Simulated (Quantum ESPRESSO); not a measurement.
# Bands by layer and vacuum level of monolayer T-ZrS2, strain +2 %, part 4 of 4

Aim: the bands that angle-resolved photoemission would see on monolayer T-ZrS2, strain +2 %, and the vacuum level.

Quantum ESPRESSO 7.5; DFT, PBEsol, plane waves, ultrasoft GBRV pseudopotentials, scalar-relativistic.

So far, gap on the k-mesh (eV): step 2 (relaxing the atoms) 1.27; step 3 (self-consistent run) 1.28.

## (5) Bands by layer (continued)

A(k,E), middle over k along the path and E. Zero: valence-band maximum.

Values in eV⁻¹, 12 rows by 16 columns, each cell a mean:
```
0.15 0.25 0.35 0.46 0.47 0.27 0.11 0.18 0.35 0.38 0.22 0.13 0.13 0.13 0.16 0.15
0.80 0.75 0.65 0.49 0.33 0.16 0.09 0.11 0.23 0.45 0.79 1.00 1.07 1.04 0.92 0.81
0.55 0.60 0.70 0.68 0.65 0.49 0.34 0.41 0.57 0.48 0.28 0.18 0.16 0.19 0.38 0.54
0.10 0.10 0.12 0.17 0.26 0.56 0.82 0.70 0.42 0.35 0.32 0.27 0.25 0.26 0.17 0.10
0.03 0.03 0.04 0.06 0.08 0.10 0.15 0.12 0.09 0.08 0.07 0.07 0.06 0.05 0.04 0.03
0.06 0.09 0.15 0.16 0.25 0.34 0.27 0.32 0.31 0.26 0.24 0.21 0.18 0.13 0.08 0.06
0.47 0.39 0.31 0.29 0.21 0.09 0.08 0.08 0.14 0.16 0.17 0.25 0.26 0.33 0.42 0.47
0.25 0.31 0.45 0.51 0.47 0.53 0.57 0.56 0.49 0.54 0.54 0.43 0.39 0.37 0.31 0.25
0.31 0.31 0.37 0.37 0.45 0.43 0.40 0.41 0.46 0.41 0.33 0.20 0.11 0.14 0.25 0.30
0.03 0.03 0.03 0.03 0.04 0.05 0.06 0.05 0.04 0.04 0.05 0.11 0.16 0.13 0.05 0.03
0.01 0.01 0.01 0.01 0.01 0.02 0.02 0.02 0.01 0.01 0.01 0.01 0.02 0.01 0.01 0.01
0.01 0.01 0.01 0.01 0.01 0.01 0.01 0.01 0.01 0.01 0.01 0.01 0.01 0.01 0.01 0.01
```
Columns: k along the path (Å⁻¹) from 0 to 2.68; rows upwards: E (eV) from -7.01 to 4.91.

Peaks of A(k,E) at the labelled points: for each region the eleven nearest the zero at most, each over 6 % of that point's highest, and the highest may be left out; weight and spread sum the levels within three half widths or 0.3 eV, so near peaks share levels. Peaks of the spectral function, the first 40 of 48 rows:

```
point  weight on  E (eV)  A (1/eV)  weight near the peak  rms spread of levels (eV)
    K      total   -3.17     4.492                     3                       0.06
    K      total   -1.67     3.976                     3                      0.112
    K      total    2.27     1.759                     1                          0
    K      total    3.21     3.284                     2                          0
    K        top   -3.17     1.199                 0.804                      0.061
    K        top   -1.65     1.139                 0.903                      0.117
    K        top    2.27     0.175                 0.095                          0
    K        top    3.21     0.397                 0.241                          0
    K     middle   -3.17     0.809                 0.532                      0.057
    K     middle   -1.69     0.961                 0.622                      0.068
    K     middle    2.27     0.875                 0.498                          0
    K     middle    3.21     1.765                 1.082                          0
    Γ      total   -3.63     1.765                     1                          0
    Γ      total   -2.73     3.298                     2                          0
    Γ      total   -0.69     1.902                     1                          0
    Γ      total    0.01     3.383                     2                          0
    Γ      total    1.65     3.319                     2                          0
    Γ      total    2.75     1.758                     1                          0
    Γ        top   -3.63      0.44                 0.251                          0
    Γ        top   -2.73      0.73                 0.439                          0
    Γ        top   -0.69     0.571                 0.291                          0
    Γ        top    0.01     1.277                 0.772                          0
    Γ        top    1.65     0.372                 0.207                          0
    Γ        top    2.75     0.466                 0.273                          0
    Γ     middle   -3.63     0.701                 0.403                          0
    Γ     middle   -2.73     1.204                 0.733                          0
    Γ     middle   -0.71       0.4                 0.222                          0
    Γ     middle    0.01     0.291                 0.143                          0
    Γ     middle    1.65     1.836                 1.138                          0
    Γ     middle    2.75     0.441                 0.232                          0
    M      total   -4.21     1.669                     1                          0
    M      total   -2.41     2.755                     3                      0.231
    M      total   -2.15     2.447                     3                      0.231
    M      total   -1.01     3.191                     2                       0.04
    M      total    1.29     1.667                     1                          0
    M      total    3.43     2.486                     2                      0.111
    M        top   -4.21     0.409                 0.244                          0
    M        top   -2.61     0.733                 0.833                      0.237
    M        top   -2.43     0.734                 0.833                      0.237
    M        top   -2.15      0.66                 0.833                      0.237
```

States with weight above 0.08 nearest the zero at K of the zone, within the window kept, -4.2 to 5.0 eV (levels that the program groups as degenerate share a row):

| E (eV) | weight, total | weight, top | weight, middle |
| --- | --- | --- | --- |
| -3.21 | 2.00 | 0.51 | 0.38 |
| -3.08 | 1.00 | 0.29 | 0.15 |
| -1.70 | 2.00 | 0.54 | 0.57 |
| -1.46 | 1.00 | 0.36 | 0.06 |
| 2.27 | 1.00 | 0.10 | 0.50 |
| 3.21 | 2.00 | 0.24 | 1.08 |

States with weight above 0.08 nearest the zero at Γ of the zone, within the window kept, -4.2 to 5.0 eV (levels that the program groups as degenerate share a row):

```
E (eV)  weight, total  weight, top  weight, middle
 -3.64           1.00         0.25            0.40
 -2.73           2.00         0.44            0.73
 -0.71           1.00         0.29            0.22
  0.00           2.00         0.77            0.14
  1.65           2.00         0.21            1.14
  2.75           1.00         0.27            0.23
```

States with weight above 0.08 nearest the zero at M of the zone, within the window kept, -4.2 to 5.0 eV (levels that the program groups as degenerate share a row):

```csv
E (eV),"weight, total","weight, top","weight, middle"
-4.22,1.00,0.24,0.24
-2.67,1.00,0.32,0.15
-2.41,1.00,0.24,0.17
-2.11,1.00,0.27,0.28
-1.05,1.00,0.30,0.20
-0.97,1.00,0.31,0.11
1.28,1.00,0.21,0.29
3.31,1.00,0.02,0.79
3.53,1.00,0.04,0.64
```

## (6) What came out

```json
{"ionisation potential": "6.51 eV", "electron affinity (Kohn–Sham)": "5.23 eV"}
```

The valence top of monolayer T-ZrS2, strain +2 % lies 6.51 eV below the vacuum and the lowest empty level 5.23 eV. The gap on the path is indirect, from Γ to M. The strain counts from the parent's lattice, not from this functional's own. The affinity uses the Kohn–Sham gap, which is too small, so the true affinity is lower and the true ionisation potential usually higher.

Wall times in the study that this comes from, which may hold more runs than are used here (ZrS2, 3 atoms, cutoff 544.2 eV), on shared hosts:

| program | run | level | k-mesh | hardware | wall time |
| --- | --- | --- | --- | --- | --- |
| Quantum ESPRESSO's pw.x | relaxation of atoms | PBEsol+D3(BJ) | 6×6×1 | 4 MPI ranks of Intel Xeon Platinum 8488C (Sapphire Rapids) | 66 s |
| Quantum ESPRESSO's pw.x | SCF | PBEsol | 12×12×1 | 4 MPI ranks of Intel Xeon Platinum 8488C (Sapphire Rapids) | 27 s |
| Quantum ESPRESSO's pp.x and average.x | post-processing | PBEsol | 12×12×1 | 1 thread of Intel Xeon Platinum 8488C (Sapphire Rapids) | 3.4 s |
| Quantum ESPRESSO's pw.x | bands at fixed density | PBEsol | – | 4 MPI ranks of Intel Xeon Platinum 8488C (Sapphire Rapids) | 27 s |

Each time is that of one step. Some steps read the files of earlier runs, which need not all be listed here.

[Logs are printed without paths, hosts, clocks, repeated set-up lines and the standing remarks that a program may print on its own settings, such as how far it seeks lower states.]

[Hosts, paths, dates, database ids (printed as entryN), source tags and the programs' standing remarks are cut or masked in the printed files.]

[Maps of the electrostatic potential energy from the unnamed code leave out the sawtooth potential of an applied field or a dipole correction, so their vacuum need not be flat; work functions include it.]
